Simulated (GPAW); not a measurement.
**Dielectric function and optical constants of As**

Aim: the dielectric function of As, and the optical constants that follow from it. The cell comes from an older database entry, whose edges can differ from later determinations, mostly by under a per cent.

Method: DFT, PBE, plane-wave PAW (GPAW data sets), scalar-relativistic, RPA, optical limit, in GPAW 26.7.0.

The database entry behind the starting cell differs from later determinations by our own check (old inner coordinate), so it need not match the best structure at ambient conditions.

**1. Set-up**

Symmetry: R-3m, No. 166, trigonal system. Conventional cell: a = 3.762 Å, b = 3.762 Å, c = 10.542 Å, α = 90.00°, β = 90.00°, γ = 120.00°. Nearest to As lie 3 As at 2.51 Å.

Structure file:

```
As
1.0
     1.88080    1.08588    3.51406
    -1.88080    1.08588    3.51406
     0.00000   -2.17176    3.51406
As
2
Direct
  0.22600 0.22600 0.22600
  0.77400 0.77400 0.77400
```

**2. Ground state**

First the ground state: is it a metal or has it a gap?

This step: DFT, PBE, plane-wave PAW (GPAW data sets), scalar-relativistic, ground state (GPAW 26.7.0).

Input file gs.py:

```python
from ase import Atoms
from ase.dft.bandgap import bandgap
from gpaw import GPAW, PW, FermiDirac

atoms = Atoms(['As', 'As'],
              cell=[[1.880796898681, 1.085878595728, 3.514061994505],
                    [-1.880796898681, 1.085878595728, 3.514061994505],
                    [0.000000000000, -2.171757191505, 3.514061994490]],
              scaled_positions=[[0.226000000000, 0.226000000000, 0.226000000000],
                                [0.774000000000, 0.774000000000, 0.774000000000]],
              pbc=[True, True, True])
atoms.calc = GPAW(mode=PW(450), xc='PBE', kpts={'size': (7, 7, 7), 'gamma': True},
                  occupations=FermiDirac(0.05), maxiter=150, txt='gs.txt')
print('energy (eV)', atoms.get_potential_energy())
print('Fermi level (eV)', atoms.calc.get_fermi_level())
print('valence electrons', atoms.calc.get_number_of_electrons())
print('gap (eV)', bandgap(atoms.calc, output=None)[0])
print('direct gap (eV)', bandgap(atoms.calc, direct=True, output=None)[0])
atoms.calc.write('gs.gpw')
```

On the command line:

```bash
OMP_NUM_THREADS=1 python gs.py
```

Numbers of over 12 decimals in the logs are rounded to 6 here.

What it wrote:

```text
__  _  _
 | _ |_)|_||  |
 |__||  | ||/\| - 26.7.0

Versions:
  Python: 3.12.14
  ASE:    3.29.0
  Numpy:  2.5.5
  Scipy:  1.18.1
  Libxc:  7.0.0

Input parameters:
  mode=PW(ecut=450.000000),
  kpts=MonkhorstPack(size=(7, 7, 7), gamma=True),
  maxiter=150,
  occupations=Occupations(name='fermi-dirac', width=0.05, fixmagmom=False),
  xc=XC(name='PBE')

Diagonalizing LCAO Hamiltonian
Converting LCAO to pw mode

       As

       As

Atoms  # Å, Bohr magnetons
|   | symbol |         x |         y |        z |    initial magnetic moments |
| 0 |     As |  0.000000 | -0.000000 | 2.382534 | ( 0.0000,  0.0000,  0.0000) |
| 1 |     As | -0.000000 | -0.000000 | 8.159652 | ( 0.0000,  0.0000,  0.0000) |

Unit cell  # Å
| periodic |         x |         y |        z |  lengths |    angles |
|      yes |  1.880797 |  1.085879 | 3.514062 | 4.131000 | 54.167000 |
|      yes | -1.880797 |  1.085879 | 3.514062 | 4.131000 | 54.167000 |
|      yes |  0.000000 | -2.171757 | 3.514062 | 4.131000 | 54.167000 |

Number of symmetries: 12
Symmetry operations  # r_c * U_cc + t_c -> r_c
|    | kind |            matrix            |
|  0 |  E   |  1, 0, 0,  0, 1, 0,  0, 0, 1 |
|  1 |  σ   |  1, 0, 0,  0, 0, 1,  0, 1, 0 |
|  2 |  σ   |  0, 1, 0,  1, 0, 0,  0, 0, 1 |
|  3 |  C3  |  0, 1, 0,  0, 0, 1,  1, 0, 0 |
|  4 |  C3  |  0, 0, 1,  1, 0, 0,  0, 1, 0 |
|  5 |  σ   |  0, 0, 1,  0, 1, 0,  1, 0, 0 |
|  6 |  C2  |  0, 0,-1,  0,-1, 0, -1, 0, 0 |
|  7 |  S6  |  0, 0,-1, -1, 0, 0,  0,-1, 0 |
|  8 |  S6  |  0,-1, 0,  0, 0,-1, -1, 0, 0 |
|  9 |  C2  |  0,-1, 0, -1, 0, 0,  0, 0,-1 |
| 10 |  C2  | -1, 0, 0,  0, 0,-1,  0,-1, 0 |
| 11 |  i   | -1, 0, 0,  0,-1, 0,  0, 0,-1 |

BZ-sampling:
  Number of BZ points: 343
  Number of IBZ points: 44

  Monkhorst-Pack size: [7, 7, 7]
  Monkhorst-Pack shift: [0, 0, 0]

K-points  # in reciprocal-cell coordinates
|     |                                coordinates |     weight |
|   0 | (  0.00000000,   0.00000000,   0.00000000) | 0.00291545 |
|   1 | (  0.14285714,   0.00000000,  -0.14285714) | 0.01749271 |
|   2 | (  0.14285714,   0.00000000,   0.00000000) | 0.01749271 |
|   3 | (  0.14285714,   0.14285714,  -0.14285714) | 0.01749271 |
|   4 | (  0.14285714,   0.14285714,   0.00000000) | 0.01749271 |
|   5 | (  0.14285714,   0.14285714,   0.14285714) | 0.00583090 |
|   6 | (  0.28571429,  -0.14285714,  -0.14285714) | 0.01749271 |
|   7 | (  0.28571429,   0.00000000,  -0.28571429) | 0.01749271 |
|   8 | (  0.28571429,   0.00000000,  -0.14285714) | 0.03498542 |
|   9 | (  0.28571429,   0.00000000,   0.00000000) | 0.01749271 |
| ... |                                            |            |
|  43 | (  0.42857143,   0.42857143,   0.42857143) | 0.00583090 |

Plane wave coefficients: 961
Cutoff: 450.000000 eV

Spin-components: 1 (collinear spins)
Bands:           8
Projectors:      10
Spin-degeneracy: 2
Datatype:        complex128

Parallelization:
  kpt:    1
  domain: 1
  band:   1

Density:
  Valence electrons: 10.0
  Components: 1
  Grid points: [21 21 21]
  Charge: 0.0  # |e|

Potential:
  Grid points: [21 21 21]

species:
  As:
    name:    Arsenic
    id:
    Z:       33.0
    valence: 5
    core:    28
    charge:  0.0  # [|e|]
    compensation charges:
      type: gauss
      rc: 0.33  # [Å]
      lmax: 2
    cutoffs:
      filter: 1.87  # [Å]
      core: 2.96  # [Å]
    projectors
    | kind |    occ | energy [eV] | rcut [Å] |
    |   4s |  2.000 |     -14.487 |    1.058 |
    |   4p |  3.000 |      -5.196 |    1.058 |
    |    s |        |      12.725 |    1.058 |
    |    p |        |      22.016 |    1.058 |
    |    d |        |       0.000 |    1.058 |

    Using partial waves for As as LCAO basis

Reference energy: -123005.947200  # eV

eigensolver:
  PPCG
  Converge bands: occupied
  niter=2

density mixing:
  MSR1-Mixer
  Pratt-step length: 0.05
  Maximum mixing coefficient: 0.75
  Old densities: 10
  SVD Regularization: 0.005
  Good broyden scale: 1.0
  Trust region scale: 1.0
  Backstep threshold: 4.0
  History deletion threshold: 6.0
  Fourier metric: weight=20.0, sigma=0.015

occupation numbers:
  Fermi-Dirac:
    width: 0.0500  # eV

poisson solver:
  ecut: 3600.000000  # eV

xc functional:
  name: PBE with 2 nearest neighbor stencil

convergence criteria:
- Maximum [total energy] change in last 3 cyles: 0.0005 eV / valence electron
- Maximum integral of absolute [dens]ity change: 0.0001 electrons / valence electron
- Maximum integral of absolute [eigenst]ate change: 4e-08 eV^2 / valence electron
maximum number of iterations: 150

SCF iterations
|iter     |      energy | eigst |  dens |
|iter:   1||   -9.330835 | -0.71 |       |
|iter:   2||   -9.331861 | -2.92 | -1.17 |
|iter:   3||   -9.325122 | -3.22 | -1.19 |
|iter:   4||   -9.325015 | -3.99 | -1.74 |
|iter:   5||   -9.325052c| -5.78 | -2.80 |
|iter:   6||   -9.325058c| -6.89 | -3.29 |
|iter:   7||   -9.325058c| -8.30c| -4.05c|

Converged in 7 steps
SCF loop duration: 5.758 s (0.823 s/step)
Energy contributions relative to reference atoms: (reference = -123005.947200)

Energy contributions:
  Kinetic:          19.767448
  Coulomb:         -19.072697
  Zero:             -0.020236
  External:          0.000000
  Xc:               -9.998341
  Entropy:          -0.002463
  Spinorbit:         0.000000
  ----------------------------
  Free energy:      -9.326290
  Extrapolated:     -9.325058

dipole moment: (-0.000000, 0.000000, -0.000024)  # |e|*Ang

Fermi level: 7.031
Eigenvalues  # (at kpt = [0.000, 0.000, 0.000])
| band index |      eig [eV] | occ [0-2] |
|          0 |        -8.059 |     2.000 |
|          1 |         1.220 |     2.000 |
|          2 |         4.529 |     2.000 |
|          3 |         4.964 |     2.000 |
|          4 |         4.964 |     2.000 |
|          5 |         8.603 |     0.000 |
|          6 |         9.917 |     0.000 |
|          7 |         9.917 |     0.000 |

No gap
No difference between direct/indirect transitions

--- standard output ---
energy (eV) -9.325058
Fermi level (eV) 7.031188
valence electrons 10.0
gap (eV) 0.0
direct gap (eV) 0.0
```

It took 8 s on 1 thread of Intel Xeon Platinum 8375C at 2.90GHz (Ice Lake), shared host; peak memory 0.14 GiB.

This step gave:

- energy: -9.325 eV
- Fermi energy: 7.031 eV
- electrons: 10

There are states at the Fermi level within the smearing, so the occupations stay smeared and the carriers get a Drude term.

**3. Bands for the response**

At the fixed density, many empty bands are solved on the mesh of the response, since the spectrum sums over them.

This step: DFT, PBE, plane-wave PAW (GPAW data sets), scalar-relativistic, bands at fixed density (GPAW 26.7.0).

Input file nscf.py:

```python
from ase.dft.bandgap import bandgap
from gpaw import GPAW, FermiDirac

calc = GPAW('gs.gpw').fixed_density(kpts={'size': (16, 16, 16), 'gamma': True}, nbands=34, convergence={'bands': 28},
                                    occupations=FermiDirac(0.05), txt='nscf.txt')
print('gap (eV)', bandgap(calc, output=None)[0])
print('direct gap (eV)', bandgap(calc, direct=True, output=None)[0])
print('top band over the Fermi level (eV)', min(calc.get_eigenvalues(kpt=k)[27] for k in range(len(calc.get_ibz_k_points()))) - calc.get_fermi_level())
calc.write('full.gpw', mode='all')
```

On the command line:

```bash
OMP_NUM_THREADS=1 python nscf.py
```

What it wrote:

```text
Diagonalizing LCAO Hamiltonian
Converting LCAO to pw mode
convergence criteria:
- Maximum integral of absolute [eigenst]ate change: 4e-08 eV^2 / valence electron
maximum number of iterations: 150

SCF iterations
|iter     |      energy | eigst |  dens |
|iter:   1||             | +3.44 |       |
|iter:   2||             | +1.82 |       |
|iter:   3||             | -0.10 |       |
|iter:   4||             | -1.37 |       |
|iter:   5||             | -2.75 |       |
|iter:   6||             | -3.76 |       |
|iter:   7||             | -4.86 |       |
|iter:   8||             | -5.78 |       |
|iter:   9||             | -6.45 |       |
|iter:  10||             | -7.10 |       |
|iter:  11||             | -7.64c|       |
SCF steps: 11
  __  _  _
 | _ |_)|_||  |
 |__||  | ||/\| - 26.7.0

Versions:
  Python: 3.12.14
  ASE:    3.29.0
  Numpy:  2.5.5
  Scipy:  1.18.1
  Libxc:  7.0.0

Input parameters:
  mode=PW(ecut=450.000000),
  convergence={'bands': 28},
  gpts=array([21, 21, 21]),
  kpts=MonkhorstPack(size=(16, 16, 16), gamma=True),
  maxiter=150,
  nbands=34,
  occupations=Occupations(name='fermi-dirac', width=0.05, fixmagmom=False),
  parallel={},
  xc=XC(name='PBE')

--- standard output ---
gap (eV) 0.0
direct gap (eV) 0.0
top band over the Fermi level (eV) 27.927047
```

The job ended after 5.1 min (1 thread; peak memory 0.42 GiB).

**4. Dielectric function, RPA**

Transitions between filled and empty bands, summed over the zone, give the optical response, so mesh, band count and broadening shape it.

The induced potential is part of this response.

This step: DFT, PBE, plane-wave PAW (GPAW data sets), scalar-relativistic, RPA, optical limit (GPAW 26.7.0).

Input file df.py:

```python
from gpaw.response.df import DielectricFunction

df = DielectricFunction('full.gpw', frequencies={'type': 'nonlinear', 'domega0': 0.03, 'omega2': 8},
                        ecut=30,
                        eta=0.2,
                        nbands=28,
                        rate=0.2,
                        txt='df.txt')
for direction in ['x', 'z']:
    df.get_dielectric_function(xc='RPA', direction=direction, filename=f'df_{direction}.csv')
```

On the command line:

```bash
OMP_NUM_THREADS=1 python df.py
```

What it wrote:

```text
Using integrator: PointIntegrator
NonLinearFrequencyDescriptor(from 0.000 to 48.339 eV, 461 points)
Nonperiodic BCs:  [False False False]
Using integrator: PointIntegrator
NonLinearFrequencyDescriptor(from 0.000 to 48.339 eV, 461 points)
Nonperiodic BCs:  [False False False]
Using integrator: PointIntegrator

Calculating chi0 body with:
    Ground state adapter containing:
    Number of spins: 1
    Number of kpoints: 4096
    Number of irreducible kpoints: 417
    Number of completely occupied states: 4
    Number of partially occupied states: 7

    Linear response parametrization:
    q_c: [0.0, 0.0, 0.0]
    Number of frequency points: 461
    Planewave cutoff: 30.0
    Number of bands: 28
    Number of planewaves: 15
    Broadening (eta): 0.2

Integrating chi0 body.

Symmetries of q_c:
    Direct symmetries (Uq -> q): 12
    Indirect symmetries (TUq -> q): 0
In total 12 allowed symmetries.

417 groups of equivalent kpoints. 89.8193359375% reduction.

Integral kind: spectral function

Calculating chi0 optical extensions with:
    Ground state adapter containing:
    Number of spins: 1
    Number of kpoints: 4096
    Number of irreducible kpoints: 417
    Number of completely occupied states: 4
    Number of partially occupied states: 7

    Linear response parametrization:
    Number of frequency points: 461
    Planewave cutoff: 30.0
    Number of bands: 28
    Number of planewaves: 15
    Broadening (eta): 0.2
Integrating chi0 head and wings.

Symmetries of q_c:
    Direct symmetries (Uq -> q): 12
    Indirect symmetries (TUq -> q): 0
In total 12 allowed symmetries.

417 groups of equivalent kpoints. 89.8193359375% reduction.

Integral kind: spectral function wings

Calculating drude chi0 with:
    Number of frequency points:461
    Plasma frequency decay rate: 0.2 eV

    Ground state adapter containing:
    Number of spins: 1
    Number of kpoints: 4096
    Number of irreducible kpoints: 417
    Number of completely occupied states: 4
    Number of partially occupied states: 7

Symmetries of q_c:
    Direct symmetries (Uq -> q): 12
    Indirect symmetries (TUq -> q): 0
In total 12 allowed symmetries.

417 groups of equivalent kpoints. 89.8193359375% reduction.

Integral kind: intraband
Plasma frequency:
[[4.07-0.j 0.  -0.j 0.  +0.j]
 [0.  -0.j 4.07-0.j 0.  -0.j]
 [0.  +0.j 0.  -0.j 2.67-0.j]]
```

Elapsed: 65 s, on 1 thread; peak memory 0.21 GiB.

This step gave:

```
main peak of the optical conductivity above 1 eV, first axis : 3.131 eV
centre of weight of the strongest loss peak in the window    : 19.03 eV
```

Some rows of df_x.csv (energy; Re and Im without local fields; Re and Im with them):

```text
0.000000, 483.021862, -0.000000, 481.396620, -0.000000
0.555532, 26.494748, 63.595332, 24.718694, 63.243652
1.143969, 8.295748, 45.620253, 6.803471, 44.861694
1.768324, 7.358468, 32.287167, 6.019065, 31.040025
2.431988, 0.785469, 28.655049, 0.124345, 27.027118
3.138794, -5.761276, 24.228508, -5.668650, 22.885221
3.893091, -8.862654, 13.765358, -8.740403, 12.926787
4.699832, -5.983091, 9.427718, -5.806901, 8.678468
5.564682, -6.033413, 8.618587, -5.451218, 7.917159
6.494155, -5.953188, 3.944904, -5.703766, 3.816387
7.495775, -3.373867, 2.249407, -3.365319, 1.965518
8.578281, -2.330762, 2.787512, -1.974822, 2.257625
9.751884, -2.368054, 1.918928, -1.953947, 1.789928
11.028587, -1.717433, 1.172794, -1.445854, 1.114637
12.422601, -1.193797, 0.819169, -0.971025, 0.800435
13.950874, -0.707353, 0.567239, -0.536039, 0.522371
15.633783, -0.423862, 0.440723, -0.225084, 0.436674
17.496047, -0.201060, 0.314840, 0.041699, 0.408947
19.567954, 0.050262, 0.186250, 0.110436, 0.324538
21.887015, 0.233625, 0.106293, 0.223105, 0.190097
24.500258, 0.403826, 0.074562, 0.404771, 0.115024
```

The Im ε has structure finer than the step of the table below, so its rows give means over 1 eV, whole bins alone (the curve runs from 0.619 to 25.0 eV). Peaks (eV: height): E ∥ z 0.9: 25.4, 3.1: 29.3.

Im ε against photon energy; means over each step:

| photon energy (eV) | E ∥ x | E ∥ z |
| --- | --- | --- |
| 2 | 29.8 | 13.8 |
| 3 | 23.5 | 24.9 |
| 4 | 12.6 | 14.0 |
| 5 | 8.50 | 7.55 |
| 6 | 6.02 | 4.80 |
| 7 | 2.75 | 2.88 |
| 8 | 2.01 | 2.86 |
| 9 | 2.18 | 2.84 |
| 10 | 1.62 | 2.15 |
| 11 | 1.14 | 1.59 |
| 12 | 0.891 | 1.26 |
| 13 | 0.681 | 1.16 |
| 14 | 0.527 | 0.939 |
| 15 | 0.474 | 0.754 |
| 16 | 0.418 | 0.603 |
| 17 | 0.393 | 0.522 |
| 18 | 0.424 | 0.440 |
| 19 | 0.360 | 0.337 |
| 20 | 0.305 | 0.293 |
| 21 | 0.268 | 0.268 |
| 22 | 0.187 | 0.222 |
| 23 | 0.151 | 0.199 |
| 24 | 0.123 | 0.164 |

The Re ε by photon energy:

| photon energy (eV) | E ∥ x | E ∥ z |
| --- | --- | --- |
| 1.0 | 11.2 | 12.5 |
| 1.5 | 4.83 | 10.6 |
| 2.0 | 4.31 | 16.1 |
| 2.5 | -0.200 | 15.1 |
| 3.0 | -4.37 | 9.38 |
| 3.5 | -9.23 | -6.50 |
| 4.0 | -8.32 | -6.91 |
| 4.5 | -6.16 | -5.59 |
| 5.0 | -4.92 | -4.46 |
| 5.5 | -5.26 | -4.11 |
| 6.0 | -6.31 | -3.90 |
| 6.5 | -5.69 | -3.19 |
| 7.0 | -4.47 | -2.38 |
| 7.5 | -3.35 | -1.48 |
| 8.0 | -2.32 | -0.812 |
| 8.5 | -1.98 | -1.18 |
| 9.0 | -2.07 | -1.36 |
| 9.5 | -1.98 | -1.41 |
| 10.0 | -1.87 | -1.33 |
| 10.5 | -1.70 | -1.29 |
| 11.0 | -1.46 | -1.14 |
| 11.5 | -1.25 | -0.949 |
| 12.0 | -1.11 | -0.839 |
| 12.5 | -0.951 | -0.623 |
| 13.0 | -0.842 | -0.620 |
| 13.5 | -0.690 | -0.606 |
| 14.0 | -0.522 | -0.551 |
| 14.5 | -0.416 | -0.456 |
| 15.0 | -0.326 | -0.430 |
| 15.5 | -0.246 | -0.339 |
| 16.0 | -0.169 | -0.275 |
| 16.5 | -0.0896 | -0.202 |
| 17.0 | -0.00747 | -0.101 |
| 17.5 | 0.0420 | -0.107 |
| 18.0 | 0.0708 | -0.0816 |
| 18.5 | 0.0400 | -0.0234 |
| 19.0 | 0.0796 | 0.0586 |
| 19.5 | 0.106 | 0.0927 |
| 20.0 | 0.140 | 0.142 |
| 20.5 | 0.173 | 0.186 |
| 21.0 | 0.176 | 0.220 |
| 21.5 | 0.189 | 0.231 |
| 22.0 | 0.233 | 0.270 |
| 22.5 | 0.280 | 0.307 |
| 23.0 | 0.309 | 0.325 |
| 23.5 | 0.341 | 0.345 |
| 24.0 | 0.374 | 0.376 |
| 24.5 | 0.405 | 0.403 |

Table of Im ε, E ∥ x by photon energy; read off at these points:

| photon energy (eV) | without local fields | with local fields |
| --- | --- | --- |
| 1 | 51.1 | 50.4 |
| 2 | 31.9 | 30.5 |
| 3 | 25.2 | 23.7 |
| 4 | 12.8 | 11.9 |
| 5 | 9.55 | 8.69 |
| 6 | 6.24 | 5.97 |
| 7 | 2.97 | 2.77 |
| 8 | 2.44 | 1.94 |
| 9 | 2.61 | 2.29 |
| 10 | 1.69 | 1.59 |
| 11 | 1.18 | 1.12 |
| 12 | 0.911 | 0.895 |
| 13 | 0.688 | 0.682 |
| 14 | 0.568 | 0.521 |
| 15 | 0.480 | 0.464 |
| 16 | 0.409 | 0.416 |
| 17 | 0.349 | 0.383 |
| 18 | 0.260 | 0.431 |
| 19 | 0.206 | 0.356 |
| 20 | 0.175 | 0.306 |
| 21 | 0.145 | 0.275 |
| 22 | 0.104 | 0.184 |
| 23 | 0.0930 | 0.152 |
| 24 | 0.0783 | 0.123 |

Refractive index n and extinction k against photon energy:

| photon energy (eV) | n, E ∥ x | k, E ∥ x | n, E ∥ z | k, E ∥ z |
| --- | --- | --- | --- | --- |
| 1 | 5.61 | 4.50 | 4.47 | 2.74 |
| 2 | 4.19 | 3.64 | 4.31 | 1.57 |
| 3 | 3.14 | 3.78 | 4.40 | 3.16 |
| 4 | 1.77 | 3.38 | 2.01 | 3.31 |
| 5 | 1.59 | 2.73 | 1.44 | 2.56 |
| 6 | 1.09 | 2.74 | 1.08 | 2.25 |
| 7 | 0.627 | 2.20 | 0.821 | 1.75 |
| 8 | 0.594 | 1.63 | 1.08 | 1.41 |
| 9 | 0.714 | 1.61 | 0.972 | 1.52 |
| 10 | 0.540 | 1.47 | 0.770 | 1.39 |
| 11 | 0.437 | 1.28 | 0.645 | 1.25 |
| 12 | 0.398 | 1.13 | 0.588 | 1.09 |
| 13 | 0.347 | 0.981 | 0.595 | 0.987 |
| 14 | 0.328 | 0.794 | 0.517 | 0.905 |
| 15 | 0.347 | 0.668 | 0.462 | 0.802 |
| 16 | 0.374 | 0.556 | 0.447 | 0.689 |
| 17 | 0.433 | 0.442 | 0.458 | 0.557 |
| 18 | 0.504 | 0.428 | 0.425 | 0.512 |
| 19 | 0.471 | 0.377 | 0.443 | 0.371 |
| 20 | 0.488 | 0.313 | 0.483 | 0.302 |
| 21 | 0.501 | 0.274 | 0.533 | 0.254 |
| 22 | 0.515 | 0.178 | 0.557 | 0.199 |
| 23 | 0.572 | 0.133 | 0.595 | 0.172 |
| 24 | 0.620 | 0.0992 | 0.627 | 0.130 |

Values under 1 per cm are given as 1. Absorption coefficient against photon energy:

| photon energy (eV) | E ∥ x (1/cm) | E ∥ z (1/cm) |
| --- | --- | --- |
| 1.01 | 4.6e5 | 2.8e5 |
| 1.99 | 7.3e5 | 3.1e5 |
| 3.02 | 1.2e6 | 9.8e5 |
| 3.98 | 1.4e6 | 1.3e6 |
| 4.98 | 1.4e6 | 1.3e6 |
| 6.02 | 1.7e6 | 1.4e6 |
| 6.99 | 1.6e6 | 1.2e6 |
| 8.03 | 1.3e6 | 1.2e6 |
| 9.02 | 1.5e6 | 1.4e6 |
| 10.03 | 1.5e6 | 1.4e6 |
| 11.03 | 1.4e6 | 1.4e6 |
| 12.02 | 1.4e6 | 1.3e6 |
| 13.00 | 1.3e6 | 1.3e6 |
| 14.04 | 1.1e6 | 1.3e6 |
| 14.96 | 1.0e6 | 1.2e6 |
| 16.03 | 9.0e5 | 1.1e6 |
| 16.96 | 7.7e5 | 9.6e5 |
| 18.05 | 7.9e5 | 9.3e5 |
| 18.97 | 7.3e5 | 7.2e5 |
| 20.06 | 6.3e5 | 6.1e5 |
| 20.95 | 5.9e5 | 5.4e5 |
| 22.02 | 3.9e5 | 4.4e5 |
| 23.01 | 3.1e5 | 4.0e5 |
| 24.04 | 2.4e5 | 3.2e5 |

From ε follow the optical constants at some laser and lamp lines:

| wavelength (nm) | n x | k x | R (%) x | 1/α x | n z | k z | R (%) z | 1/α z |
| --- | --- | --- | --- | --- | --- | --- | --- | --- |
| 1550 | 6.22 | 4.654 | 66.3 | 27 nm | 5.04 | 2.252 | 51.5 | 55 nm |
| 800 | 4.33 | 3.661 | 58.6 | 17 nm | 3.69 | 1.480 | 39.0 | 43 nm |
| 532 | 3.79 | 3.670 | 58.4 | 12 nm | 4.36 | 1.946 | 46.3 | 22 nm |
| 450 | 3.42 | 3.732 | 59.1 | 9.6 nm | 4.51 | 2.529 | 50.9 | 14 nm |
| 405 | 3.08 | 3.793 | 60.3 | 8.5 nm | 4.30 | 3.354 | 56.3 | 9.6 nm |
| 365 | 2.59 | 3.889 | 63.0 | 7.5 nm | 3.21 | 3.874 | 60.8 | 7.5 nm |
| 193 | 0.81 | 2.553 | 67.0 | 6.0 nm | 0.90 | 2.034 | 53.4 | 7.6 nm |

A polished face would reflect 52 % of daylight and look light grey (CIE x = 0.307, y = 0.323 under D65).

**5. Summary of results**

| Quantity | Value |
| --- | --- |
| main peak of the optical conductivity above 1 eV, first axis | 3.13 eV |
| centre of weight of the strongest loss peak in the window, first axis | 19.0 eV |

What this shows: At this level (PBE, RPA) As is a metal; it reflects 58 % at 550 nm for E ∥ x. A polished face would reflect 52 % of daylight and look light grey (CIE x = 0.307, y = 0.323 under D65). The carriers' damping of 0.2 eV is typed, not computed; it shapes the response at the lowest energies. The sum runs over mesh points, so small or evenly spaced maxima can still be ripples of the mesh. GPAW's carrier term has the form −ωp²/(ω + i·rate)², which damps like twice the rate and fails at low energy, so the curves leave the lowest energies out.

[Machine, clock and banner lines and Python warnings are left out of the logs.]

[Logs are printed without paths, hosts, clocks, repeated set-up lines and the standing remarks that a program may print on its own settings, such as how far it seeks lower states.]

[Hosts, paths, dates, database ids (printed as entryN), source tags and the programs' standing remarks are cut or masked in the printed files.]
